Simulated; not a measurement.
# Be3N2 (P6_3/mmc): H_i (bond centre, by N), q = 0, part 2 of 2

Aim: the structure, spin and electronic states of H_i (bond centre, by N) in Be3N2 (P6_3/mmc) with charge 0. The model is a cell of 120 host atoms with 1 H put in.

Plane-wave PAW DFT, PBEsol; relaxation and single points of a defect supercell.

So far: The starting structure; Geometry, PBEsol.

## Step 3: Levels and charges at this geometry

Level of this step: plane-wave PAW DFT, PBEsol; single point of a neutral defect supercell on the structure relaxed with PBEsol.

Defect states can disperse in a cell of this size, so the energy is taken again at a 2×2×2 shifted mesh, on the relaxed structure. This run also reports how far each state near the gap is spread, and the spin density at the nuclei.

The sampling is now a 2×2×2 shifted mesh.

q0_M1.point/input.yaml reads:

```yaml
crystal:
  checkpoint: "../q0_M1.relax.run"
  host: checkpoint
basis:
  ecutwfc: 420
  xc_grid: 2
hamiltonian:
  xc: pbesol
kpoints:
  mp_grid: { grid: [2, 2, 2], shift: [0.5, 0.5, 0.5] }
magnetization:
  spin_polarized: true
  initial_magnetization: 1
  spin_locking: { lock_magnetization: hard }
scf:
  occupations: { method: fermi_dirac, width: 0.01 }
  max_iter: 60
output:
  forces: true
  eigenvalues: true
  charged_corrections:
    epsilon: [4.54, 4.54, 5.47]
    static_epsilon: [11.71, 11.71, 32.82]
    defect_position: [0.5, 0.583333, 0.539243]
  eigenstates: { localisation: true }
  populations: true
  efg: {}
checkpoint:
  read: "../q0_M1.relax.run"
  write: "../q0_M1.point.run"
  compress: false
  write_wavefunctions: false
  write_every: 100000
```

Launch:

```
dft run input.yaml --threads 4 --pin off --max-ram 7536MiB --backend cpu --events-out ev --progress --plain --runs-dir out
```

Numbers of over 12 decimals in the logs are rounded to 6 here.

Log:

```text
[...]
crystal.checkpoint: the structure is that of <dir>, a `relax` run, at its step 15: its result, under pbesol at a charge of 0 e; 121 atoms read, 0 with a starting moment; crystal.structure_sha256 for this input is
[...]
Crystal: 121 atoms, lattice volume = 812.349 Å³
Basis set: ecut = 420 eV, 15933 PW (Γ), exchange–correlation on 144×144×144 points (8 copies of the dense FFT grid, shifted against one another)
Bands: 314, of which v1, the nominal top of the filled ones, is band 193 counted from 1 (192 counted from 0)
Symmetry: 1 space group operations
[...]
k-points: 4 of 8 (time reversal used)
[...]
Stability of the state it starts from, as read at its close in the collinear treatment: not read negative (Ritz values of 1 − χ₀K, real part plus size of imaginary part, from 1.1 to 1.5, by its mixing steps under no symmetry); [...]
Starting moments: Σ|m| = 1 μB on 121 of 121 sites; this step starts from the density that it was given
[...]
iter 1 solved again at ethr=1.86e-7 eV; its pass at ethr=3.10e-3 eV (dr2=7.16e-4 eV) is discarded
[...]
SCF iter   6: F=-24819.082924 eV  HF=-24819.082924 eV  |F-HF|=4.34e-9  |Δ(HF+E_count)|=   1.85e-9  Δρ=5.38e-7 (↑4.12e-7 ↓5.38e-7)  dr2=6.07e-9  dr2_m=2.40e-10  M=1.000 μB ∫|m|=1.052 μB  ethr=7.33e-12  ⟨swp⟩=3.0  Hψ=4960  notcnv=0
SCF 1 converged in 6 iterations: F = -24819.082924 eV  dr2 = 6.07e-9
[...]
SCF converged after 6 iterations
[...]
Magnetization: 1.0000 μB (193.0000 up, 192.0000 down)
Absolute magnetization: 1.0542 μB (∫|ρ↑−ρ↓|, with the PAW one-centre terms)
[...]
Per-site moments (μB) at R_I (Å): [(6.305789901087408e-5, 0.684571), (6.309972203139982e-5, 0.684568), (0.000242892, 0.686889), [... 118 left out ...]
Free energy (F): -24819.082924 eV
[...]
Internal energy: -24819.082924 eV  (E = F + TS)
E sigma→0 (E₀):  -24819.082924 eV
Fermi energy:    9.502399 (↑ 10.431235, ↓ 8.919733) eV
[...]
--- Forces (eV/Å), atoms counted from 1 ---
  atom   1  Be    -0.00188611    -0.00595697     0.00022144
  atom   2  Be     0.00159697    -0.00585209     0.00025360
  [... 3 atoms left out ...]
  atom   6  Be     0.00987822    -0.00254833    -0.00162017
  [... 35 atoms left out ...]
  atom  42  Be    -0.00071055    -0.00463709     0.00048994
  [... 11 atoms left out ...]
  atom  54  N      0.00546640     0.00336116    -0.00109640
  [... 39 atoms left out ...]
  atom  94  Be    -0.00015537     0.00248843    -0.00555925
  atom  95  Be     0.00226753     0.00279837    -0.00076499
  [... 5 atoms left out ...]
  atom 101  Be     0.00140589    -0.00440485    -0.00044725
  [... 10 atoms left out ...]
  atom 112  N     -0.00551900     0.00384718    -0.00051266
  atom 113  N      0.00022197     0.00095262     0.00486641
  [... 4 atoms left out ...]
  atom 118  N      0.00010367    -0.00278848    -0.00941534
  [... 2 atoms left out ...]
  atom 121  H     -0.00017498     0.00024153     0.00372472
  max |Σ_I F_I| component: 5.83e-5 eV/Å
--- PAW observables at the nuclei: V_zz in 10²¹ V/m², potentials from the cell's mean, atoms counted from 1 ---
  [... 10 lines on atoms farther from the defect left out ...]
  atom   6  Be V_zz =    -0.300941   η = 0.2989   by run symmetry: allowed
            electrostatic potential = -243.470183 V   contact ρ = 235.565393 e/Å³   contact ρ_s (e/Å³): all electrons -0.019678, valence -0.016022
  [... 70 lines on atoms farther from the defect left out ...]
  atom  42  Be V_zz =    -0.276260   η = 0.0130   by run symmetry: allowed
[...]
atom  54  N  V_zz =    -0.858701   η = 0.1041   by run symmetry: allowed
[...]
atom  94  Be V_zz =    -0.301669   η = 0.3102   by run symmetry: allowed
[...]
atom  95  Be V_zz =    -0.331198   η = 0.0610   by run symmetry: allowed
[...]
atom 101  Be V_zz =    -0.301106   η = 0.1462   by run symmetry: allowed
[...]
atom 112  N  V_zz =    -0.856935   η = 0.1035   by run symmetry: allowed
[...]
atom 113  N  V_zz =    -0.964819   η = 0.0289   by run symmetry: allowed
[...]
atom 118  N  V_zz =    +2.327195   η = 0.1298   by run symmetry: allowed
[...]
atom 121  H  V_zz =    -0.270445   η = 0.0035   by run symmetry: allowed
[...]
--- Band table (eV; the first three rows and the last of 8) ---
[...]
[... further k-points left out ...]
--- Löwdin populations: 121 sites ---
  site symbol       q [e]    m [muB]
     0     Be      0.5202    -0.0000
     1     Be      0.5202    -0.0000
  [... 3 atoms left out ...]
     5     Be      0.5128    -0.0017
  [... 35 atoms left out ...]
    41     Be      0.5219    -0.0011
  [... 11 atoms left out ...]
    53      N      6.7768     0.0517
  [... 39 atoms left out ...]
    93     Be      0.5128    -0.0017
    94     Be      0.5195    -0.0002
  [... 5 atoms left out ...]
   100     Be      0.5188     0.0000
  [... 10 atoms left out ...]
   111      N      6.7768     0.0517
   112      N      6.7829     0.0033
  [... 4 atoms left out ...]
   117      N      6.8203     0.0646
  [... 2 atoms left out ...]
   120      H      1.2496     0.5213
  spilling = 0.048927 (of n_electrons = 385.000000)
```

Elapsed: 3.5 min, on 4 threads of Arm Neoverse V2, shared host; peak memory 5.2 GiB; 13 min of CPU time.

Under PBEsol at a 2×2×2 shifted mesh the largest force component on this structure is 0.01 eV/Å.

States next to the filling edge at the first k-point, on the run's own zero (eigenstates.tsv). The participation number counts the atoms that a state is spread over, of 121; bands count from 0.

```
spin  band  energy (eV)  occupation  participation  largest share on  share
down   186        7.222        1.00           63.0               N53   0.03
down   187        7.330        1.00           55.7              N118   0.03
down   188        7.409        1.00           61.6               N87   0.04
down   189        7.409        1.00           60.8              N117   0.03
down   190        7.422        1.00           58.7               N57   0.05
down   191        7.714        1.00           64.8               N57   0.03
down   192       10.055        0.00            7.0              H121   0.35
down   193       12.296        0.00           97.2              Be76   0.02
down   194       12.326        0.00           86.3              Be75   0.02
down   195       12.500        0.00           80.3             Be107   0.03
down   196       12.916        0.00           94.9             Be105   0.02
  up   187        7.318        1.00           55.5              N118   0.03
  up   188        7.393        1.00           59.9               N87   0.05
  up   189        7.403        1.00           60.2               N27   0.03
  up   190        7.413        1.00           59.0               N57   0.05
  up   191        7.703        1.00           64.2               N57   0.03
  up   192        9.015        1.00            7.7              H121   0.33
  up   193       12.289        0.00           98.1              Be76   0.02
  up   194       12.319        0.00           86.4              Be75   0.02
  up   195       12.470        0.00           81.1             Be107   0.03
  up   196       12.906        0.00           95.2              Be48   0.02
  up   197       12.943        0.00           88.4              Be17   0.03
```

Under PBEsol at the first k-point of a 2×2×2 shifted mesh, the highest filled state is spin up, spread over 8 of 121 atoms, and the lowest empty one, 1.04 eV above it, is spin down, spread over 7 of 121 atoms.

Löwdin populations of the atoms near the centre, and their excess over far atoms of the same element, which can also hold differences between inequivalent host sites (the log counts sites from 0):

```
 atom  distance from the centre (Å)  electrons  excess
 Be94                          0.88      0.513  -0.007
 N112                          0.96      6.777  -0.048
 H121                          1.71      1.250       -
 Be42                          1.82      0.522   0.002
Be101                          1.85      0.519  -0.001
  Be6                          2.15      0.513  -0.007
 Be95                          2.19      0.520   0.000
 N113                          2.21      6.783  -0.042
```

The largest moments in the atoms' spheres: H121 0.35, N118 0.05, N30 0.04, N59 0.04, N112 0.04, N54 0.04 μB.

Contact couplings A = (2/3) μ0 ge μB gN μN ρs / (2S h), for each element's most abundant magnetic isotope:

```csv
atom,isotope,distance from the centre (Å),contact spin density (e/Å³),A (MHz)
H121,1H,1.71,1.48,978.3
N112,14N,0.96,0.276,13.2
N54,14N,2.23,0.275,13.2
N23,14N,3.00,0.275,13.2
N30,14N,3.00,0.252,12.1
N118,14N,2.23,0.252,12.1
N59,14N,3.61,0.251,12.0
N24,14N,3.58,0.0964,4.6
N52,14N,4.56,0.0963,4.6
N113,14N,2.21,0.0958,4.6
```

From the caveats of place-levels on the PBEsol run of this state at a 2×2×2 shifted mesh, each cut to its opening words:

- charge 0 (1 μB): the far atoms show a dipole or second moment of the defect's charge, for which the correction takes or leaves out 0.138 eV: further moments aren't read, and [...]
- charge 0 (1 μB): its displacements don't fall off away from the defect: farther atoms stand 0.012 Å off the host's places

## Step 4: Results

```json
{
 "charge": "0",
 "total moment": "1.00 μB, locked in the input",
 "energy gained in the first finished relaxation of this state as set up": "8.62 eV, from the start as set up",
 "largest displacement from the places given at the start": "1.71 Å",
 "neighbours of H121": "Be 1.70, Be 1.70, Be 1.70, N 1.98, N 1.98, N 1.98 Å",
 "highest filled state at the first k-point": "spin up, spread over 8 of 121 atoms",
 "lowest empty state at the first k-point": "1.04 eV above it, spin down, spread over 7 of 121 atoms",
 "largest moment in an atom's sphere": "0.35 μB on H121",
 "largest contact hyperfine coupling": "978 MHz (1H, H121)"
}
```

In words: At charge 0 the cell relaxes by 8.62 eV from its start (a figure that depends in part on that start) in its first finished relaxation; after the last one (PBEsol) atoms stand up to 1.71 Å from the places given at the start; at the first k-point the highest filled state is spread over 8 of 121 atoms and the lowest empty one lies 1.04 eV above it. place-levels (PBEsol) holds charge 0 at 1 μB, and puts (+1/0) at 3.22 eV (no change of the lowest state) and (0/−1) at 1.37 eV (no change of the lowest state) above the valence top, with a gap of 3.25 eV. The energy fell by 8.623 eV from the randomly displaced start; against the sites as typed, H121 ends farthest off, by 1.71 Å, once the mean shift is taken out. H121 ends 1.71 Å from where it was put, so the defect's name tells the start alone. Keep in mind: PBEsol makes the gap too small and tends to spread out bound carriers.

[Logs are printed without paths, hosts, clocks, repeated set-up lines and the standing remarks that a program may print on its own settings, such as how far it seeks lower states.]

[Hosts, paths, dates, database ids (printed as entryN), source tags and the programs' standing remarks are cut or masked in the printed files.]

[A defect's name tells the site on which it was built; relaxed atoms can leave that site.]

[For some hosts the program warned that the k-mesh of the response run may be too coarse for force constants and the static dielectric constant; such warnings are not shown here.]
